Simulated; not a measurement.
# Cu_Ca (−1) in a 54-atom cell of CaO (Fm-3m)

One charge state (−1) of a substitutional impurity in CaO (Fm-3m), run in a cell of 54 host atoms with 1 Ca taken out and 1 Cu put in.

Calculated with an electronic-structure code; plane-wave PAW DFT, r2SCAN; relaxation and single points of a defect supercell at fixed charge in a uniform background.

### Step 1. The starting structure

The cell holds 54 atoms: 26 Ca, 27 O and 1 Cu. Its edges and angles: a = 10.173 Å, b = 10.173 Å, c = 10.173 Å, α = 60.0°, β = 60.0°, γ = 60.0°. It derives from CaO (space group Fm-3m). Nearest the centre at fractional (0.667, 0.667, 0.333): Cu51 at 0.00 Å, O28 at 2.40 Å, O44 at 2.40 Å, O32 at 2.40 Å, O34 at 2.40 Å, O46 at 2.40 Å, O50 at 2.40 Å, Ca21 at 3.39 Å. The cell carries charge −1.

Known beforehand: the electronic dielectric constant, 3.85, and the static one, 16.67, computed on the host (DFPT, PBEsol, on the r2SCAN cell), and a cell off the functional's own equilibrium shifts the ionic part.

The cell's shortest repeat is 10.2 Å.

### Step 2. Relaxation, r2SCAN

Each atom starts 0.05 Å or so off its site in a random direction: a symmetric start keeps its symmetry, and would miss off-centre moves and Jahn–Teller distortions. Forces are taken at one point at (¼, ¼, ¼). The cell holds 1 electron more than the neutral one, with a uniform background that keeps it neutral on the whole.

qm1.relax/input.yaml

```yaml
crystal:
  lattice:
    - [0.0, 7.19307716, 7.19307716]
    - [7.19307716, 0.0, 7.19307716]
    - [7.19307716, 7.19307716, 0.0]
  atoms:
    - { symbol: Ca, position: [0.0, 0.0, 0.0] }
    - { symbol: O, position: [0.16666667, 0.16666667, 0.16666667] }
    - { symbol: Ca, position: [0.0, 0.0, 0.33333333] }
    - { symbol: O, position: [0.16666667, 0.16666667, 0.5] }
    - { symbol: Ca, position: [0.0, 0.0, 0.66666667] }
    - { symbol: O, position: [0.16666667, 0.16666667, 0.83333333] }
    - { symbol: Ca, position: [0.0, 0.33333333, 0.0] }
    - { symbol: O, position: [0.16666667, 0.5, 0.16666667] }
    - { symbol: Ca, position: [0.0, 0.33333333, 0.33333333] }
    - { symbol: O, position: [0.16666667, 0.5, 0.5] }
    - { symbol: Ca, position: [0.0, 0.33333333, 0.66666667] }
    - { symbol: O, position: [0.16666667, 0.5, 0.83333333] }
    - { symbol: Ca, position: [0.0, 0.66666667, 0.0] }
    - { symbol: O, position: [0.16666667, 0.83333333, 0.16666667] }
    - { symbol: Ca, position: [0.0, 0.66666667, 0.33333333] }
    - { symbol: O, position: [0.16666667, 0.83333333, 0.5] }
    - { symbol: Ca, position: [0.0, 0.66666667, 0.66666667] }
    - { symbol: O, position: [0.16666667, 0.83333333, 0.83333333] }
    - { symbol: Ca, position: [0.33333333, 0.0, 0.0] }
    - { symbol: O, position: [0.5, 0.16666667, 0.16666667] }
    - { symbol: Ca, position: [0.33333333, 0.0, 0.33333333] }
    - { symbol: O, position: [0.5, 0.16666667, 0.5] }
    - { symbol: Ca, position: [0.33333333, 0.0, 0.66666667] }
    - { symbol: O, position: [0.5, 0.16666667, 0.83333333] }
    - { symbol: Ca, position: [0.33333333, 0.33333333, 0.0] }
    - { symbol: O, position: [0.5, 0.5, 0.16666667] }
    - { symbol: Ca, position: [0.33333333, 0.33333333, 0.33333333] }
    - { symbol: O, position: [0.5, 0.5, 0.5] }
    - { symbol: Ca, position: [0.33333333, 0.33333333, 0.66666667] }
    - { symbol: O, position: [0.5, 0.5, 0.83333333] }
    - { symbol: Ca, position: [0.33333333, 0.66666667, 0.0] }
    - { symbol: O, position: [0.5, 0.83333333, 0.16666667] }
    - { symbol: Ca, position: [0.33333333, 0.66666667, 0.33333333] }
    - { symbol: O, position: [0.5, 0.83333333, 0.5] }
    - { symbol: Ca, position: [0.33333333, 0.66666667, 0.66666667] }
    - { symbol: O, position: [0.5, 0.83333333, 0.83333333] }
    - { symbol: Ca, position: [0.66666667, 0.0, 0.0] }
    - { symbol: O, position: [0.83333333, 0.16666667, 0.16666667] }
    - { symbol: Ca, position: [0.66666667, 0.0, 0.33333333] }
    - { symbol: O, position: [0.83333333, 0.16666667, 0.5] }
    - { symbol: Ca, position: [0.66666667, 0.0, 0.66666667] }
    - { symbol: O, position: [0.83333333, 0.16666667, 0.83333333] }
    - { symbol: Ca, position: [0.66666667, 0.33333333, 0.0] }
    - { symbol: O, position: [0.83333333, 0.5, 0.16666667] }
    - { symbol: Ca, position: [0.66666667, 0.33333333, 0.33333333] }
    - { symbol: O, position: [0.83333333, 0.5, 0.5] }
    - { symbol: Ca, position: [0.66666667, 0.33333333, 0.66666667] }
    - { symbol: O, position: [0.83333333, 0.5, 0.83333333] }
    - { symbol: Ca, position: [0.66666667, 0.66666667, 0.0] }
    - { symbol: O, position: [0.83333333, 0.83333333, 0.16666667] }
    - { symbol: Cu, position: [0.66666667, 0.66666667, 0.33333333] }
    - { symbol: O, position: [0.83333333, 0.83333333, 0.5] }
    - { symbol: Ca, position: [0.66666667, 0.66666667, 0.66666667] }
    - { symbol: O, position: [0.83333333, 0.83333333, 0.83333333] }
  host:
    repeats: [3, 3, 3]
    atoms:
      - { symbol: Ca, position: [0.0, 0.0, 0.0] }
      - { symbol: O, position: [0.5, 0.5, 0.5] }
total_charge: -1
basis:
  ecutwfc: 500
  xc_grid: 2
hamiltonian:
  xc: r2scan
  pseudopotentials: { kind: paw, paw: { folder: soft_1 } }
kpoints:
  mp_grid: { grid: [1, 1, 1], shift: [0.25, 0.25, 0.25] }
scf:
  occupations: { method: fixed }
  max_iter: 100
output:
  forces: true
  charged_corrections:
    epsilon: 3.85
    static_epsilon: 16.67
    defect_position: [0.666667, 0.666667, 0.333333]
relax:
  f_tol: 0.02
  max_steps: 80
  random_displacement: { amplitude: 0.05, seed: 3157 }
checkpoint:
  write: "../qm1.relax.run"
  compress: false
  write_wavefunctions: true
  write_every: 100000
```

Started as:

```console
dft run input.yaml --threads 8 --pin off --max-ram 15073MiB --backend cpu --events-out ev --progress --plain --runs-dir out
```

Numbers of over 12 decimals in the logs are rounded to 6 here.

Log:

```text
[... repeated set-up lines and file paths are left out, and long positions are rounded to six places ...]
Engine: dft, aarch64-unknown-linux-gnu
Pseudopotentials: kind: paw
Pseudopotential: Ca, paw, valence charge 10, recommended cutoff 500 eV (meta_gga), soft_1/Ca.paw
Pseudopotential: O, paw, valence charge 6, recommended cutoff 500 eV (meta_gga), soft_1/O.paw
Pseudopotential: Cu, paw, valence charge 19, recommended cutoff 500 eV (meta_gga), soft_1/Cu.paw
Functional definition: r2SCAN
  parameter k0 = 0.174
  parameter k1 = 0.065
  parameter a1 = 4.9479
  exchange = r2scan_x(k0 = k0, k1 = k1, a1 = a1)
  correlation = r2scan_c
Crystal: 54 atoms, lattice volume = 744.345 Å³
Basis set: ecut = 500 eV, 18883 PW (Γ), exchange–correlation on 150×150×150 points (8 copies of the dense FFT grid, shifted against one another)
Bands: 275, of which v1, the nominal top of the filled ones, is band 221 counted from 1 (220 counted from 0)
Symmetry: 1 space group operations
k-points: 1
Non-local potential: Ca, projectors of the file, l = 0: 3, l = 1: 2, l = 2: 2
Non-local potential: O, projectors of the file, l = 0: 2, l = 1: 2, l = 2: 1
Non-local potential: Cu, projectors of the file, l = 0: 3, l = 1: 2, l = 2: 3, l = 3: 1
PAW form: soft (Blöchl's): semilocal exchange-correlation on the pseudo side does not see the compensation charge
PAW frozen core: Ca, regenerated for the run's functional (the file was generated under x = pbe(κ = 0.804, μ = 0.219515), c = pbe(β = 0.066725))
PAW frozen core: O, regenerated for the run's functional (the file was generated under x = pbe(κ = 0.804, μ = 0.219515), c = pbe(β = 0.066725))
PAW frozen core: Cu, regenerated for the run's functional (the file was generated under x = pbe(κ = 0.804, μ = 0.219515), c = pbe(β = 0.066725))
PAW one-centre angular grid: Ca, 302 points (default); XC on 160 Gauss nodes
PAW one-centre angular grid: O, 302 points (default); XC on 160 Gauss nodes
PAW one-centre angular grid: Cu, 590 points (default); XC on 160 Gauss nodes
Initial density: superposition of atomic densities (chi_scale 0.1, normalization cell, long waves kept (reshape's long-wave potential 0.16 eV rms))
Initial wavefunctions: pseudopotential atomic-orbital guess
Functional: x = r2scan, c = r2scan; τ floored in thin density (d = 2e-4 eV/Å³)
SCF iter   1: F=—  HF=-69447.749453 eV  |F-HF|=—  |Δ(HF+E_count)|=         —  Δρ=3.37e-1  dr2=9.84e2  dr2_τ=4.86e0  ethr=3.10e-3  ⟨swp⟩=9.0  Hψ=1197  notcnv=0  defer=48
preconditioner: auto → Resta (q_TF=auto, 2.501 Å⁻¹)  ε∞=3.3  [insulator: Δε(μ)=0.029 eV  Ē_g=17.669 eV  n_scr=180 (ndim 8)  ℏωp=26.6 eV  f_vac=0.000  ε∞_Penn≈3.3]
SCF iter   2: F=—  HF=-69644.752726 eV  |F-HF|=—  |Δ(HF+E_count)|=    1.97e2  Δρ=2.77e-1  dr2=8.78e2  dr2_τ=1.09e1  ethr=3.10e-3  ⟨swp⟩=6.0  Hψ=1651  notcnv=0  defer=50
SCF iter   3: F=—  HF=-69478.535969 eV  |F-HF|=—  |Δ(HF+E_count)|=    1.66e2  Δρ=1.62e-1  dr2=1.34e2  dr2_τ=3.14e0  ethr=3.10e-3  ⟨swp⟩=15.0  Hψ=1376  notcnv=0  defer=49
SCF iter   4: F=—  HF=-69448.846581 eV  |F-HF|=—  |Δ(HF+E_count)|=    2.97e1  Δρ=1.05e-1  dr2=6.07e1  dr2_τ=3.79e-1  ethr=3.10e-3  ⟨swp⟩=5.0  Hψ=618  notcnv=0  defer=50
SCF iter   5: F=—  HF=-69440.066173 eV  |F-HF|=—  |Δ(HF+E_count)|=    8.78e0  Δρ=5.94e-2  dr2=2.47e1  dr2_τ=2.80e-1  ethr=3.10e-3  ⟨swp⟩=6.0  Hψ=621  notcnv=0  defer=50
SCF iter   6: F=—  HF=-69437.469162 eV  |F-HF|=—  |Δ(HF+E_count)|=    2.60e0  Δρ=4.31e-2  dr2=1.25e1  dr2_τ=9.89e-2  ethr=3.10e-3  ⟨swp⟩=6.0  Hψ=408  notcnv=0  defer=48
SCF iter   7: F=—  HF=-69434.555107 eV  |F-HF|=—  |Δ(HF+E_count)|=    2.91e0  Δρ=1.61e-2  dr2=3.30e0  dr2_τ=3.76e-2  ethr=2.83e-3  ⟨swp⟩=2.0  Hψ=520  notcnv=0  defer=51
SCF iter   8: F=—  HF=-69433.799602 eV  |F-HF|=—  |Δ(HF+E_count)|=   7.56e-1  Δρ=5.49e-3  dr2=5.40e-1  dr2_τ=1.66e-2  ethr=7.47e-4  ⟨swp⟩=4.0  Hψ=407  notcnv=0  defer=49
SCF iter   9: F=—  HF=-69433.699329 eV  |F-HF|=—  |Δ(HF+E_count)|=   1.00e-1  Δρ=4.39e-3  dr2=1.42e-1  dr2_τ=7.48e-3  ethr=1.22e-4  ⟨swp⟩=5.0  Hψ=402  notcnv=0  defer=51
SCF iter  10: F=—  HF=-69433.679263 eV  |F-HF|=—  |Δ(HF+E_count)|=   2.01e-2  Δρ=2.13e-3  dr2=6.02e-2  dr2_τ=9.39e-4  ethr=3.21e-5  ⟨swp⟩=4.0  Hψ=520  notcnv=0  defer=52
SCF iter  11: F=—  HF=-69433.670061 eV  |F-HF|=—  |Δ(HF+E_count)|=   9.20e-3  Δρ=1.65e-3  dr2=1.90e-2  dr2_τ=3.35e-4  ethr=1.36e-5  ⟨swp⟩=6.0  Hψ=340  notcnv=0  defer=52
SCF iter  12: F=—  HF=-69433.666799 eV  |F-HF|=—  |Δ(HF+E_count)|=   3.26e-3  Δρ=2.94e-4  dr2=8.22e-4  dr2_τ=2.72e-5  ethr=4.31e-6  ⟨swp⟩=3.0  Hψ=315  notcnv=0  defer=52
SCF iter  13: F=—  HF=-69433.668180 eV  |F-HF|=—  |Δ(HF+E_count)|=   1.38e-3  Δρ=1.86e-4  dr2=1.99e-4  dr2_τ=3.74e-6  ethr=1.86e-7  ⟨swp⟩=5.0  Hψ=458  notcnv=0  defer=52
SCF iter  14: F=—  HF=-69433.668162 eV  |F-HF|=—  |Δ(HF+E_count)|=   1.89e-5  Δρ=4.99e-5  dr2=1.40e-5  dr2_τ=9.96e-7  ethr=4.50e-8  ⟨swp⟩=3.0  Hψ=329  notcnv=0  defer=52
SCF iter  15: F=-69433.668157 eV  HF=-69433.668161 eV  |F-HF|=3.95e-6  |Δ(HF+E_count)|=   1.50e-7  Δρ=2.58e-5  dr2=4.29e-6  dr2_τ=2.06e-7  ethr=2.26e-9  ⟨swp⟩=8.0  Hψ=849  notcnv=0
SCF 1 converged in 15 iterations: F = -69433.668157 eV  dr2 = 4.29e-6
  greatest PAW one-centre occupation: 1.002 electrons in one spin orbital (limit 2), on the Cu atom at site 50 (counted from 0), in its partial waves of l = 0
relax step   1: F+E_penalty+E_count = -69433.66815745 eV  Δ(F+E_penalty+E_count) = +0.000e0 eV  max|allowed force component| = 1.092e0 eV/Å  Δτ_max = 0.0000 Å  (15 SCF iters, dr2 threshold 1.00e-5 eV, accepted)
[... the SCF cycles and remarks between the steps are left out from here to the last step ...]
relax step   2: F+E_penalty+E_count = -69433.75131575 eV  Δ(F+E_penalty+E_count) = -8.316e-2 eV  max|allowed force component| = 1.171e0 eV/Å  Δτ_max = 0.1971 Å  (7 SCF iters, dr2 threshold 7.45e-5 eV, accepted)
relax step   3: F+E_penalty+E_count = -69434.67918129 eV  Δ(F+E_penalty+E_count) = -9.279e-1 eV  max|allowed force component| = 2.567e-1 eV/Å  Δτ_max = 0.2000 Å  (7 SCF iters, dr2 threshold 8.57e-5 eV, accepted)
relax step   4: F+E_penalty+E_count = -69434.70230469 eV  Δ(F+E_penalty+E_count) = -2.312e-2 eV  max|allowed force component| = 1.250e-1 eV/Å  Δτ_max = 0.0388 Å  (7 SCF iters, dr2 threshold 4.12e-6 eV, accepted)
relax step   5: F+E_penalty+E_count = -69434.74564415 eV  Δ(F+E_penalty+E_count) = -4.334e-2 eV  max|allowed force component| = 9.837e-2 eV/Å  Δτ_max = 0.1815 Å  (8 SCF iters, dr2 threshold 9.77e-7 eV, accepted)
relax step   6: F+E_penalty+E_count = -69434.75633707 eV  Δ(F+E_penalty+E_count) = -1.069e-2 eV  max|allowed force component| = 3.455e-2 eV/Å  Δτ_max = 0.0783 Å  (7 SCF iters, dr2 threshold 2.30e-6 eV, accepted)
SCF iter   1: F=—  HF=-69434.708684 eV  |F-HF|=—  |Δ(HF+E_count)|=         —  Δρ=1.16e-3  dr2=6.56e-3  dr2_τ=7.73e-2  ethr=1.34e-5  ⟨swp⟩=6.0  Hψ=610  notcnv=0  defer=51
SCF iter   2: F=—  HF=-69434.756740 eV  |F-HF|=—  |Δ(HF+E_count)|=   4.81e-2  Δρ=6.94e-4  dr2=2.00e-3  dr2_τ=1.16e-4  ethr=1.48e-6  ⟨swp⟩=3.0  Hψ=522  notcnv=0  defer=51
SCF iter   3: F=—  HF=-69434.756310 eV  |F-HF|=—  |Δ(HF+E_count)|=   4.30e-4  Δρ=3.11e-4  dr2=3.52e-4  dr2_τ=1.97e-5  ethr=4.53e-7  ⟨swp⟩=3.0  Hψ=450  notcnv=0  defer=51
SCF iter   4: F=—  HF=-69434.756318 eV  |F-HF|=—  |Δ(HF+E_count)|=   7.93e-6  Δρ=1.55e-4  dr2=7.36e-5  dr2_τ=6.05e-6  ethr=7.97e-8  ⟨swp⟩=2.0  Hψ=449  notcnv=0  defer=47
SCF iter   5: F=—  HF=-69434.757789 eV  |F-HF|=—  |Δ(HF+E_count)|=   1.47e-3  Δρ=6.12e-5  dr2=1.39e-5  dr2_τ=1.34e-6  ethr=1.66e-8  ⟨swp⟩=2.0  Hψ=449  notcnv=0  defer=47
SCF iter   6: F=—  HF=-69434.757796 eV  |F-HF|=—  |Δ(HF+E_count)|=   6.73e-6  Δρ=2.49e-5  dr2=4.10e-6  dr2_τ=4.60e-7  ethr=3.14e-9  ⟨swp⟩=2.0  Hψ=449  notcnv=0  defer=47
SCF iter   7: F=-69434.757796 eV  HF=-69434.757796 eV  |F-HF|=3.75e-8  |Δ(HF+E_count)|=   3.56e-7  Δρ=3.42e-6  dr2=5.33e-8  dr2_τ=5.27e-9  ethr=2.26e-11  ⟨swp⟩=3.0  Hψ=1035  notcnv=0
SCF 7 converged in 7 iterations: F = -69434.757796 eV  dr2 = 5.33e-8
relax step   7: F+E_penalty+E_count = -69434.75779556 eV  Δ(F+E_penalty+E_count) = -1.458e-3 eV  max|allowed force component| = 5.112e-3 eV/Å  Δτ_max = 0.0383 Å  (7 SCF iters, accepted)
NSCF: frozen V_eff on 1 k-points
the band table was solved once a step of the walk had ended and its energy, with any forces and stress, was formed, with the checks that follow a solve (1249 applications of the Hamiltonian). They found nothing against the state; [...]
iter 1 solved again at ethr=1.21e-11 eV; its pass at ethr=3.10e-3 eV (dr2=5.34e-8 eV) is discarded
SCF iter   1: F=—  HF=-69434.757796 eV  |F-HF|=—  |Δ(HF+E_count)|=         —  Δρ=3.42e-6  dr2=5.33e-8  dr2_τ=5.27e-9  ethr=1.21e-11  ⟨swp⟩=1.0  Hψ=766  notcnv=0
SCF iter   2: F=-69434.757796 eV  HF=-69434.757796 eV  |F-HF|=3.35e-9  |Δ(HF+E_count)|=   3.83e-8  Δρ=3.51e-6  dr2=5.38e-8  dr2_τ=9.77e-10  ethr=1.21e-11  ⟨swp⟩=4.0  Hψ=726  notcnv=0
SCF 8 converged in 2 iterations: F = -69434.757796 eV  dr2 = 5.38e-8
NSCF: frozen V_eff on 1 k-points
the band table was solved once a step of the walk had ended and its energy, with any forces and stress, was formed, with the checks that follow a solve (899 applications of the Hamiltonian). They found nothing against the state; [...]
SCF converged after 2 iterations
Free energy (F): -69434.757796 eV
Harris-Foulkes:  -69434.757796 eV  (|F-HF|=3.35e-9)
Internal energy: -69434.757796 eV  (E = F + TS)
E sigma→0 (E₀):  -69434.757796 eV
Fermi energy:    9.169126 eV
--- Per-component energies (eV) ---
  E_band       = -3446.026548
  E_kinetic    = 11534.172447
  E_local      = -29857.697820  (includes V_loc(G=0)·N_el)
  E_nonlocal   = 4645.551163
  E_hartree    = 10604.081283
  E_xc         = -5343.286194
  E_vxc        = -7611.434401  (∫ρ·V_xc dr)
  E_paw        = -28940.894660  (= ΣΔE_a)
  E_vpaw       = -3832.569148  (= ΣTr[D̂ρ^β])
  E_aug_tail   = 0.007702  (compensation charges beyond the density's cutoff)
  E_vtau       = 467.761379  (kinetic-family band-sum trace: ∫τ·v_τ [+ j·A + Jᵃ·Aᵃ] dr)
  E_ewald      = -32069.790895
  E_core_change = -6.900821  (= ΣΔE_core)
  E_smearing   = -0.000000  (= −TS)
  E_closure    = -0.000000  (closes the sum)
  E_deformation_potential = -19.089806  (in the stress; not in F)
  Σ components = -69434.757796   (vs F -69434.757796, Δ=0.00e0)
--- Forces (eV/Å), atoms counted from 1 ---
  atom   1  Ca     0.00159263     0.00190791     0.00286626
  atom   2  O      0.00067356     0.00122007     0.00109987
  [... 25 atoms left out ...]
  atom  28  O      0.00223292     0.00257433    -0.00232682
  [... 3 atoms left out ...]
  atom  32  O      0.00217164    -0.00249187     0.00239116
  atom  33  Ca    -0.00228812    -0.00026122    -0.00067728
  atom  34  O     -0.00172051    -0.00420190    -0.00437998
  atom  35  Ca     0.00194821     0.00096955     0.00178068
  [... 8 atoms left out ...]
  atom  44  O     -0.00282210     0.00265260     0.00253175
  atom  45  Ca    -0.00070953    -0.00197865    -0.00056139
  atom  46  O     -0.00476488    -0.00071850    -0.00443536
  [... 3 atoms left out ...]
  atom  50  O     -0.00473383    -0.00414836    -0.00146499
  atom  51  Cu     0.00012961     0.00112124     0.00015247
  [... 3 atoms left out ...]
  max |Σ_I F_I| component: 4.34e-2 eV/Å
--- Charged-cell corrections in eV (Makov–Payne, q = -1.000 e, ε = 16.670) ---
  F (periodic)     = -69434.757796  (uncorrected; the corrections below are reported, never added to it)
  E_corr1          = +0.137647  (monopole, q²α_M/2εL)
  F Makov-Payne    = -69434.620148  (F + E_corr1; no measured alignment; for a localised charge, not one spread in a band: unchecked)
  no potential alignment in this run, which stands beside a crystal: run the host's input off dft write-host-input, and read the two finished runs by dft place-levels (neither reads a slab, a wire or a sheet, whose cell leaves a vacuum)
--- Band table (eV) ---
  k-point 0: bands = ["-105.0191", "-60.9876", "-60.8576", "-60.8576", [... 267 left out ...] "15.7098", "15.7978", "15.7979", "15.8020"]
--- Relaxed structure (7 steps of the walk, 7 accepted, 0 SCFs on fresh bases) ---
  F+E_penalty+E_count = -69434.75779556 eV   max|allowed force component| = 5.112e-3 eV/Å
  atoms:
    - { symbol: Ca, position: [0.002239, 0.001639, -7.910985892552701e-5] }
    - { symbol: O, position: [0.167551, 0.166956, 0.167928] }
    [... 25 atoms left out ...]
    - { symbol: O, position: [0.498280, 0.497655, 0.501384] }
    [... 3 atoms left out ...]
    - { symbol: O, position: [0.498276, 0.834362, 0.164682] }
    - { symbol: Ca, position: [0.334052, 0.666359, 0.333392] }
    - { symbol: O, position: [0.490559, 0.843916, 0.510925] }
    - { symbol: Ca, position: [0.339138, 0.669175, 0.661480] }
    [... 8 atoms left out ...]
    - { symbol: O, position: [0.834973, 0.497660, 0.164691] }
    - { symbol: Ca, position: [0.667005, 0.333409, 0.333403] }
    - { symbol: O, position: [0.844483, 0.489991, 0.510904] }
    [... 3 atoms left out ...]
    - { symbol: O, position: [0.844494, 0.843908, 0.156989] }
    - { symbol: Cu, position: [0.643286, 0.642752, 0.309692] }
    [... 3 atoms left out ...]
```

Run time: 70 s. Hardware: 8 threads of Arm Neoverse V2, shared host; peak memory 2 GiB; 8.7 min of CPU time.

Relaxation path:

| step | energy less that of the first step (eV) | largest force component (eV/Å) |
| --- | --- | --- |
| 1 | 0.0000 | 1.0922 |
| 2 | -0.0832 | 1.1710 |
| 3 | -1.0110 | 0.2567 |
| 4 | -1.0341 | 0.1250 |
| 5 | -1.0775 | 0.0984 |
| 6 | -1.0882 | 0.0346 |
| 7 | -1.0896 | 0.0051 |

The atoms that moved most (Å, from the sites as typed, ahead of the random displacement, the mean shift of all atoms taken out):

| atom | dx | dy | dz | length |
| --- | --- | --- | --- | --- |
| Cu51 | -0.343 | -0.343 | -0.343 | 0.594 |
| O34 | 0.154 | 0.006 | 0.006 | 0.154 |
| O50 | 0.006 | 0.006 | 0.154 | 0.154 |
| O46 | 0.006 | 0.154 | 0.006 | 0.154 |
| Ca15 | 0.004 | -0.050 | -0.050 | 0.071 |
| Ca53 | -0.050 | -0.050 | 0.004 | 0.071 |
| Ca39 | -0.050 | 0.004 | -0.050 | 0.071 |
| Ca13 | 0.058 | 0.000 | -0.020 | 0.061 |

The largest force component ends at 0.0051 eV/Å, within the tolerance of 0.02 eV/Å. The energy fell by 1.09 eV, counted from the randomly displaced start.

Neighbours of Cu51 at the end:

| atom | distance (Å) |
| --- | --- |
| O32 | 2.139 |
| O44 | 2.140 |
| O28 | 2.140 |
| Ca33 | 2.925 |
| Ca49 | 2.925 |
| Ca45 | 2.926 |
| O50 | 2.936 |
| O34 | 2.936 |
| O46 | 2.936 |

(Part 1 of 2 ends here.)

[Logs are printed without paths, hosts, clocks, repeated set-up lines and the standing remarks that a program may print on its own settings, such as how far it seeks lower states.]

[Hosts, paths, dates, database ids (printed as entryN), source tags and the programs' standing remarks are cut or masked in the printed files.]

[A defect's name tells the site on which it was built; relaxed atoms can leave that site.]

[For some hosts the program warned that the k-mesh of the response run may be too coarse for force constants and the static dielectric constant; such warnings are not shown here.]
